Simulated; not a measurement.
**LiF (Fm-3m): P_F, q = −2**

Wanted: the geometry of P_F at charge −2 in LiF (Fm-3m), and the states that it brings. We take a cell of 54 host atoms with 1 F taken out and 1 P put in.

Main program and level: unnamed code; plane-wave PAW DFT, PBEsol; relaxation and single points of a defect supercell at fixed charge in a uniform background.

## (1) Starting point

The cell holds 54 atoms: 27 Li, 26 F and 1 P. Its edges and angles: a = 8.499 Å, b = 8.499 Å, c = 8.499 Å, α = 60.0°, β = 60.0°, γ = 60.0°. It derives from LiF (space group Fm-3m). Nearest the centre at fractional (0.500, 0.500, 0.500): P28 at 0.00 Å, Li29 at 2.00 Å, Li35 at 2.00 Å, Li51 at 2.00 Å, Li47 at 2.00 Å, Li45 at 2.00 Å, Li33 at 2.00 Å, F12 at 2.83 Å. The cell carries charge −2.

Known beforehand: the electronic dielectric constant, 2.09, and the static one, 9.46, from a response run on this crystal (DFPT, PBEsol) at that run's own cell.

The cell's shortest repeat is 8.5 Å.

## (2) Relaxation, PBEsol

Each atom starts 0.05 Å or so off its site in a random direction: a symmetric start keeps its symmetry, and would miss off-centre moves and Jahn–Teller distortions. Forces are taken at one point at (¼, ¼, ¼). The cell holds 2 electrons more than the neutral one, with a uniform background that keeps it neutral on the whole.

qm2.relax/input.yaml reads:

```yaml
crystal:
  lattice:
    - [0.0, 6.00988155, 6.00988155]
    - [6.00988155, 0.0, 6.00988155]
    - [6.00988155, 6.00988155, 0.0]
  atoms:
    - { symbol: Li, position: [0.0, 0.0, 0.0] }
    - { symbol: F, position: [0.16666667, 0.16666667, 0.16666667] }
    - { symbol: Li, position: [0.0, 0.0, 0.33333333] }
    - { symbol: F, position: [0.16666667, 0.16666667, 0.5] }
    - { symbol: Li, position: [0.0, 0.0, 0.66666667] }
    - { symbol: F, position: [0.16666667, 0.16666667, 0.83333333] }
    - { symbol: Li, position: [0.0, 0.33333333, 0.0] }
    - { symbol: F, position: [0.16666667, 0.5, 0.16666667] }
    - { symbol: Li, position: [0.0, 0.33333333, 0.33333333] }
    - { symbol: F, position: [0.16666667, 0.5, 0.5] }
    - { symbol: Li, position: [0.0, 0.33333333, 0.66666667] }
    - { symbol: F, position: [0.16666667, 0.5, 0.83333333] }
    - { symbol: Li, position: [0.0, 0.66666667, 0.0] }
    - { symbol: F, position: [0.16666667, 0.83333333, 0.16666667] }
    - { symbol: Li, position: [0.0, 0.66666667, 0.33333333] }
    - { symbol: F, position: [0.16666667, 0.83333333, 0.5] }
    - { symbol: Li, position: [0.0, 0.66666667, 0.66666667] }
    - { symbol: F, position: [0.16666667, 0.83333333, 0.83333333] }
    - { symbol: Li, position: [0.33333333, 0.0, 0.0] }
    - { symbol: F, position: [0.5, 0.16666667, 0.16666667] }
    - { symbol: Li, position: [0.33333333, 0.0, 0.33333333] }
    - { symbol: F, position: [0.5, 0.16666667, 0.5] }
    - { symbol: Li, position: [0.33333333, 0.0, 0.66666667] }
    - { symbol: F, position: [0.5, 0.16666667, 0.83333333] }
    - { symbol: Li, position: [0.33333333, 0.33333333, 0.0] }
    - { symbol: F, position: [0.5, 0.5, 0.16666667] }
    - { symbol: Li, position: [0.33333333, 0.33333333, 0.33333333] }
    - { symbol: P, position: [0.5, 0.5, 0.5] }
    - { symbol: Li, position: [0.33333333, 0.33333333, 0.66666667] }
    - { symbol: F, position: [0.5, 0.5, 0.83333333] }
    - { symbol: Li, position: [0.33333333, 0.66666667, 0.0] }
    - { symbol: F, position: [0.5, 0.83333333, 0.16666667] }
    - { symbol: Li, position: [0.33333333, 0.66666667, 0.33333333] }
    - { symbol: F, position: [0.5, 0.83333333, 0.5] }
    - { symbol: Li, position: [0.33333333, 0.66666667, 0.66666667] }
    - { symbol: F, position: [0.5, 0.83333333, 0.83333333] }
    - { symbol: Li, position: [0.66666667, 0.0, 0.0] }
    - { symbol: F, position: [0.83333333, 0.16666667, 0.16666667] }
    - { symbol: Li, position: [0.66666667, 0.0, 0.33333333] }
    - { symbol: F, position: [0.83333333, 0.16666667, 0.5] }
    - { symbol: Li, position: [0.66666667, 0.0, 0.66666667] }
    - { symbol: F, position: [0.83333333, 0.16666667, 0.83333333] }
    - { symbol: Li, position: [0.66666667, 0.33333333, 0.0] }
    - { symbol: F, position: [0.83333333, 0.5, 0.16666667] }
    - { symbol: Li, position: [0.66666667, 0.33333333, 0.33333333] }
    - { symbol: F, position: [0.83333333, 0.5, 0.5] }
    - { symbol: Li, position: [0.66666667, 0.33333333, 0.66666667] }
    - { symbol: F, position: [0.83333333, 0.5, 0.83333333] }
    - { symbol: Li, position: [0.66666667, 0.66666667, 0.0] }
    - { symbol: F, position: [0.83333333, 0.83333333, 0.16666667] }
    - { symbol: Li, position: [0.66666667, 0.66666667, 0.33333333] }
    - { symbol: F, position: [0.83333333, 0.83333333, 0.5] }
    - { symbol: Li, position: [0.66666667, 0.66666667, 0.66666667] }
    - { symbol: F, position: [0.83333333, 0.83333333, 0.83333333] }
  host:
    repeats: [3, 3, 3]
    atoms:
      - { symbol: Li, position: [0.0, 0.0, 0.0] }
      - { symbol: F, position: [0.5, 0.5, 0.5] }
total_charge: -2
basis:
  ecutwfc: 420
  xc_grid: 2
hamiltonian:
  xc: pbesol
  pseudopotentials: { kind: paw, paw: { folder: soft_1 }, xc_functional: pbe }
kpoints:
  mp_grid: { grid: [1, 1, 1], shift: [0.25, 0.25, 0.25] }
scf:
  occupations: { method: fixed }
  max_iter: 100
output:
  forces: true
  charged_corrections:
    epsilon: 2.09
    static_epsilon: 9.46
    defect_position: [0.5, 0.5, 0.5]
relax:
  f_tol: 0.02
  max_steps: 80
  random_displacement: { amplitude: 0.05, seed: 638 }
checkpoint:
  write: "../qm2.relax.run"
  compress: false
  write_wavefunctions: true
  write_every: 100000
```

Run with:

```console
$ dft run input.yaml --threads 4 --pin off --max-ram 7536MiB --backend cpu --events-out ev --progress --plain --runs-dir out
```

Numbers of over 12 decimals in the logs are rounded to 6 here.

Output:

```text
[... repeated set-up lines and file paths are left out, and long positions are rounded to six places ...]
Engine: dft, aarch64-unknown-linux-gnu
Pseudopotentials: kind: paw
Pseudopotential: Li, paw, valence charge 3, recommended cutoff 420 eV (normal), soft_1/Li.paw
Pseudopotential: F, paw, valence charge 7, recommended cutoff 420 eV (normal), soft_1/F.paw
Pseudopotential: P, paw, valence charge 5, recommended cutoff 420 eV (normal), soft_1/P.paw
Functional definition: PBEsol
  exchange = pbesol_x
  correlation = pbesol_c
Crystal: 54 atoms, lattice volume = 434.138 Å³
Basis set: ecut = 420 eV, 8441 PW (Γ), exchange–correlation on 120×120×120 points (8 copies of the dense FFT grid, shifted against one another)
Bands: 189, of which v1, the nominal top of the filled ones, is band 135 counted from 1 (134 counted from 0)
Symmetry: 1 space group operations
k-points: 1
Non-local potential: Li, projectors of the file, l = 0: 3, l = 1: 2, l = 2: 1
Non-local potential: F, projectors of the file, l = 0: 2, l = 1: 2, l = 2: 1
Non-local potential: P, projectors of the file, l = 0: 2, l = 1: 2, l = 2: 1
PAW form: soft (Blöchl's): semilocal exchange-correlation on the pseudo side does not see the compensation charge
PAW frozen core: F, regenerated for the run's functional, and the local potential with it (the file was generated under x = pbe(κ = 0.804, μ = 0.219515), c = pbe(β = 0.066725))
PAW frozen core: P, regenerated for the run's functional, and the local potential with it (the file was generated under x = pbe(κ = 0.804, μ = 0.219515), c = pbe(β = 0.066725))
PAW one-centre angular grid: Li, 110 points (default); XC on 64 Gauss nodes
PAW one-centre angular grid: F, 110 points (default); XC on 64 Gauss nodes
PAW one-centre angular grid: P, 110 points (default); XC on 64 Gauss nodes
Initial density: superposition of atomic densities (chi_scale 0.1, normalization cell, long waves kept (reshape's long-wave potential 0.57 eV rms))
Initial wavefunctions: pseudopotential atomic-orbital guess
Functional: x = pbesol(κ = 0.804, μ = 0.123457), c = pbesol(β = 0.046)
SCF iter   1: F=—  HF=-27112.110830 eV  |F-HF|=—  |Δ(HF+E_count)|=         —  Δρ=9.82e-2  dr2=6.38e1  ethr=3.10e-3  ⟨swp⟩=6.0  Hψ=660  notcnv=0  defer=50
preconditioner: auto → Resta (q_TF=auto, 2.521 Å⁻¹)  ε∞=3.0  [insulator: Δε(μ)=6.495 eV  Ē_g=18.746 eV  n_scr=112 (ndim 8)  ℏωp=26.2 eV  f_vac=0.000  ε∞_Penn≈3.0]
SCF iter   2: F=—  HF=-27095.657265 eV  |F-HF|=—  |Δ(HF+E_count)|=    1.65e1  Δρ=4.26e-2  dr2=1.32e1  ethr=3.10e-3  ⟨swp⟩=3.0  Hψ=318  notcnv=0  defer=51
SCF iter   3: F=—  HF=-27092.268032 eV  |F-HF|=—  |Δ(HF+E_count)|=    3.39e0  Δρ=1.87e-2  dr2=2.37e0  ethr=3.10e-3  ⟨swp⟩=2.0  Hψ=261  notcnv=0  defer=47
SCF iter   4: F=—  HF=-27091.544461 eV  |F-HF|=—  |Δ(HF+E_count)|=   7.24e-1  Δρ=6.01e-3  dr2=1.69e-1  ethr=8.78e-4  ⟨swp⟩=3.0  Hψ=313  notcnv=0  defer=52
SCF iter   5: F=—  HF=-27091.519303 eV  |F-HF|=—  |Δ(HF+E_count)|=   2.52e-2  Δρ=2.39e-3  dr2=2.14e-2  ethr=6.27e-5  ⟨swp⟩=3.0  Hψ=266  notcnv=0  defer=52
SCF iter   6: F=—  HF=-27091.513540 eV  |F-HF|=—  |Δ(HF+E_count)|=   5.76e-3  Δρ=7.62e-4  dr2=2.09e-3  ethr=7.93e-6  ⟨swp⟩=2.0  Hψ=252  notcnv=0  defer=52
SCF iter   7: F=—  HF=-27091.513692 eV  |F-HF|=—  |Δ(HF+E_count)|=   1.52e-4  Δρ=3.13e-4  dr2=4.46e-4  ethr=7.74e-7  ⟨swp⟩=2.0  Hψ=234  notcnv=0  defer=52
SCF iter   8: F=—  HF=-27091.513612 eV  |F-HF|=—  |Δ(HF+E_count)|=   8.01e-5  Δρ=5.85e-5  dr2=1.61e-5  ethr=1.65e-7  ⟨swp⟩=2.0  Hψ=227  notcnv=0  defer=52
SCF iter   9: F=-27091.513610 eV  HF=-27091.513613 eV  |F-HF|=3.43e-6  |Δ(HF+E_count)|=   1.47e-6  Δρ=4.00e-5  dr2=4.31e-6  ethr=3.70e-9  ⟨swp⟩=3.0  Hψ=462  notcnv=0
SCF 1 converged in 9 iterations: F = -27091.513610 eV  dr2 = 4.31e-6
  greatest PAW one-centre occupation: 1.000 electrons in one spin orbital (limit 2), on the Li atom at site 32 (counted from 0), in its partial waves of l = 0
relax step   1: F+E_penalty+E_count = -27091.51360998 eV  Δ(F+E_penalty+E_count) = +0.000e0 eV  max|allowed force component| = 1.833e0 eV/Å  Δτ_max = 0.0000 Å  (9 SCF iters, dr2 threshold 1.00e-5 eV, accepted)
[... the SCF cycles and remarks between the steps are left out from here to the last step ...]
relax step   2: F+E_penalty+E_count = -27093.74079624 eV  Δ(F+E_penalty+E_count) = -2.227e0 eV  max|allowed force component| = 1.223e0 eV/Å  Δτ_max = 0.1398 Å  (5 SCF iters, dr2 threshold 1.00e-4 eV, accepted)
relax step   3: F+E_penalty+E_count = -27094.59668973 eV  Δ(F+E_penalty+E_count) = -8.559e-1 eV  max|allowed force component| = 6.756e-1 eV/Å  Δτ_max = 0.2000 Å  (7 SCF iters, dr2 threshold 9.35e-5 eV, accepted)
relax step   4: F+E_penalty+E_count = -27094.77273216 eV  Δ(F+E_penalty+E_count) = -1.760e-1 eV  max|allowed force component| = 1.990e-1 eV/Å  Δτ_max = 0.2000 Å  (6 SCF iters, dr2 threshold 1.00e-4 eV, accepted)
relax step   5: F+E_penalty+E_count = -27094.87274193 eV  Δ(F+E_penalty+E_count) = -1.000e-1 eV  max|allowed force component| = 1.754e-1 eV/Å  Δτ_max = 0.2000 Å  (6 SCF iters, dr2 threshold 3.44e-6 eV, accepted)
relax step   6: F+E_penalty+E_count = -27094.94500139 eV  Δ(F+E_penalty+E_count) = -7.226e-2 eV  max|allowed force component| = 1.228e-1 eV/Å  Δτ_max = 0.1928 Å  (7 SCF iters, dr2 threshold 2.67e-6 eV, accepted)
relax step   7: F+E_penalty+E_count = -27094.99466849 eV  Δ(F+E_penalty+E_count) = -4.967e-2 eV  max|allowed force component| = 4.626e-2 eV/Å  Δτ_max = 0.2000 Å  (6 SCF iters, dr2 threshold 7.40e-6 eV, accepted)
relax step   8: F+E_penalty+E_count = -27095.01485363 eV  Δ(F+E_penalty+E_count) = -2.019e-2 eV  max|allowed force component| = 3.073e-2 eV/Å  Δτ_max = 0.1790 Å  (8 SCF iters, accepted)
SCF iter   1: F=—  HF=-27095.014420 eV  |F-HF|=—  |Δ(HF+E_count)|=         —  Δρ=1.03e-3  dr2=3.04e-3  ethr=1.29e-5  ⟨swp⟩=5.0  Hψ=332  notcnv=0  defer=52
SCF iter   2: F=—  HF=-27095.014729 eV  |F-HF|=—  |Δ(HF+E_count)|=   3.10e-4  Δρ=5.41e-4  dr2=6.44e-4  ethr=1.13e-6  ⟨swp⟩=2.0  Hψ=200  notcnv=0  defer=51
SCF iter   3: F=—  HF=-27095.014956 eV  |F-HF|=—  |Δ(HF+E_count)|=   2.27e-4  Δρ=1.25e-4  dr2=4.32e-5  ethr=2.39e-7  ⟨swp⟩=2.0  Hψ=255  notcnv=0  defer=46
SCF iter   4: F=—  HF=-27095.015513 eV  |F-HF|=—  |Δ(HF+E_count)|=   5.56e-4  Δρ=4.65e-5  dr2=5.64e-6  ethr=1.60e-8  ⟨swp⟩=2.0  Hψ=254  notcnv=0  defer=46
SCF iter   5: F=—  HF=-27095.015512 eV  |F-HF|=—  |Δ(HF+E_count)|=   5.81e-7  Δρ=1.03e-5  dr2=2.94e-7  ethr=2.09e-9  ⟨swp⟩=3.0  Hψ=228  notcnv=0  defer=46
SCF iter   6: F=-27095.015512 eV  HF=-27095.015512 eV  |F-HF|=3.32e-9  |Δ(HF+E_count)|=   2.98e-7  Δρ=2.45e-6  dr2=1.62e-8  ethr=3.70e-11  ⟨swp⟩=3.0  Hψ=463  notcnv=0
SCF 9 converged in 6 iterations: F = -27095.015512 eV  dr2 = 1.62e-8
relax step   9: F+E_penalty+E_count = -27095.01551225 eV  Δ(F+E_penalty+E_count) = -6.586e-4 eV  max|allowed force component| = 3.764e-3 eV/Å  Δτ_max = 0.0160 Å  (6 SCF iters, accepted)
NSCF: frozen V_eff on 1 k-points
the band table was solved once a step of the walk had ended and its energy, with any forces and stress, was formed, with the checks that follow a solve (902 applications of the Hamiltonian). They found nothing against the state; [...]
SCF converged after 6 iterations
Free energy (F): -27095.015512 eV
Harris-Foulkes:  -27095.015512 eV  (|F-HF|=3.32e-9)
Internal energy: -27095.015512 eV  (E = F + TS)
E sigma→0 (E₀):  -27095.015512 eV
Fermi energy:    6.837696 eV
--- Per-component energies (eV) ---
  E_band       = -3041.670576
  E_kinetic    = 5746.864966
  E_local      = -17411.478833  (includes V_loc(G=0)·N_el)
  E_nonlocal   = 1798.668647
  E_hartree    = 6084.970366
  E_xc         = -2337.719539
  E_vxc        = -2988.578234  (∫ρ·V_xc dr)
  E_paw        = -6317.179898  (= ΣΔE_a)
  E_vpaw       = -2357.113174  (= ΣTr[D̂ρ^β])
  E_aug_tail   = 0.025298  (compensation charges beyond the density's cutoff)
  E_ewald      = -14660.316124
  E_core_change = 1.149605  (= ΣΔE_core)
  E_smearing   = -0.000000  (= −TS)
  E_closure    = 0.000000  (closes the sum)
  E_deformation_potential = -32.270354  (in the stress; not in F)
  Σ components = -27095.015512   (vs F -27095.015512, Δ=0.00e0)
--- Forces (eV/Å), atoms counted from 1 ---
  atom   1  Li    -0.00049569    -0.00009442     0.00021891
  atom   2  F      0.00012202     0.00003647     0.00039129
  [... 7 atoms left out ...]
  atom  10  F      0.00042717     0.00047390    -0.00071841
  [... 13 atoms left out ...]
  atom  24  F     -0.00008917     0.00057138    -0.00003076
  [... 3 atoms left out ...]
  atom  28  P      0.00376451    -0.00123876    -0.00270906
  atom  29  Li     0.00023401    -0.00033094     0.00107927
  [... 2 atoms left out ...]
  atom  32  F      0.00093971     0.00071609    -0.00299308
  atom  33  Li    -0.00111419    -0.00125715     0.00020698
  [... 1 atom left out ...]
  atom  35  Li    -0.00070180     0.00029074    -0.00039425
  [... 9 atoms left out ...]
  atom  45  Li     0.00037496     0.00088095    -0.00025833
  [... 1 atom left out ...]
  atom  47  Li    -0.00000559    -0.00000358    -0.00086103
  [... 3 atoms left out ...]
  atom  51  Li     0.00095538     0.00091345     0.00143809
  [... 3 atoms left out ...]
  max |Σ_I F_I| component: 5.85e-5 eV/Å
--- Charged-cell corrections in eV (Makov–Payne, q = -2.000 e, ε = 9.460) ---
  F (periodic)     = -27095.015512  (uncorrected; the corrections below are reported, never added to it)
  E_corr1          = +1.161237  (monopole, q²α_M/2εL)
  F Makov-Payne    = -27093.854275  (F + E_corr1; no measured alignment; for a localised charge, not one spread in a band: unchecked)
  no potential alignment in this run, which stands beside a crystal: run the host's input off dft write-host-input, and read the two finished runs by dft place-levels (neither reads a slab, a wire or a sheet, whose cell leaves a vacuum)
--- Band table (eV) ---
  k-point 0: bands = ["-39.5233", "-39.3815", "-39.2797", "-39.2702", [... 181 left out ...] "18.5238", "18.6504", "18.7061", "18.8984"]
--- Relaxed structure (9 steps of the walk, 9 accepted, 0 SCFs on fresh bases) ---
  F+E_penalty+E_count = -27095.01551225 eV   max|allowed force component| = 3.764e-3 eV/Å
  atoms:
    - { symbol: Li, position: [0.003870, 0.000714, -0.007334] }
    - { symbol: F, position: [0.162691, 0.168212, 0.158230] }
    [... 7 atoms left out ...]
    - { symbol: F, position: [0.147844, 0.497818, 0.499298] }
    [... 13 atoms left out ...]
    - { symbol: F, position: [0.501905, 0.170652, 0.827373] }
    [... 3 atoms left out ...]
    - { symbol: P, position: [0.499003, 0.543154, 0.461592] }
    - { symbol: Li, position: [0.336549, 0.334048, 0.662940] }
    [... 2 atoms left out ...]
    - { symbol: F, position: [0.498104, 0.886929, 0.118270] }
    - { symbol: Li, position: [0.262565, 0.681089, 0.356283] }
    [... 1 atom left out ...]
    - { symbol: Li, position: [0.323198, 0.642283, 0.711860] }
    [... 9 atoms left out ...]
    - { symbol: Li, position: [0.678932, 0.306315, 0.340921] }
    [... 1 atom left out ...]
    - { symbol: Li, position: [0.668606, 0.333965, 0.663326] }
    [... 3 atoms left out ...]
    - { symbol: Li, position: [0.700980, 0.682481, 0.358066] }
    [... 3 atoms left out ...]
```

Run time: 32 s. Hardware: 4 threads of Arm Neoverse V1, shared host; peak memory 0.8 GiB; 1.9 min of CPU time.

Relaxation path:

| step | energy less that of the first step (eV) | largest force component (eV/Å) |
| --- | --- | --- |
| 1 | 0.0000 | 1.8330 |
| 2 | -2.2272 | 1.2232 |
| 3 | -3.0831 | 0.6756 |
| 4 | -3.2591 | 0.1990 |
| 5 | -3.3591 | 0.1754 |
| 6 | -3.4314 | 0.1228 |
| 7 | -3.4811 | 0.0463 |
| 8 | -3.5012 | 0.0307 |
| 9 | -3.5019 | 0.0038 |

The atoms that moved most (Å, from the sites as typed, ahead of the random displacement, the mean shift of all atoms taken out):

| atom | dx | dy | dz | length |
| --- | --- | --- | --- | --- |
| Li49 | 0.555 | 0.444 | -0.435 | 0.834 |
| Li21 | -0.404 | 0.372 | -0.379 | 0.667 |
| Li51 | 0.244 | 0.351 | 0.295 | 0.519 |
| Li33 | 0.225 | -0.291 | -0.345 | 0.504 |
| F32 | 0.031 | -0.306 | 0.304 | 0.432 |
| P28 | 0.029 | -0.240 | 0.247 | 0.346 |
| Li35 | 0.125 | 0.207 | -0.214 | 0.323 |
| F34 | 0.134 | 0.093 | 0.264 | 0.310 |

The largest force component ends at 0.0038 eV/Å, within the tolerance of 0.02 eV/Å. The energy fell by 3.50 eV, counted from the randomly displaced start.

Neighbours of P28 at the end:

| atom | distance (Å) |
| --- | --- |
| Li51 | 2.146 |
| Li33 | 2.146 |
| Li35 | 2.196 |
| Li45 | 2.205 |
| Li47 | 2.245 |
| Li29 | 2.246 |
| Li49 | 2.380 |
| Li21 | 2.510 |

(Continued in part 2 of 2.)

[Logs are printed without paths, hosts, clocks, repeated set-up lines and the standing remarks that a program may print on its own settings, such as how far it seeks lower states.]

[Hosts, paths, dates, database ids (printed as entryN), source tags and the programs' standing remarks are cut or masked in the printed files.]

[A defect's name tells the site on which it was built; relaxed atoms can leave that site.]

[For some hosts the program warned that the k-mesh of the response run may be too coarse for force constants and the static dielectric constant; such warnings are not shown here.]
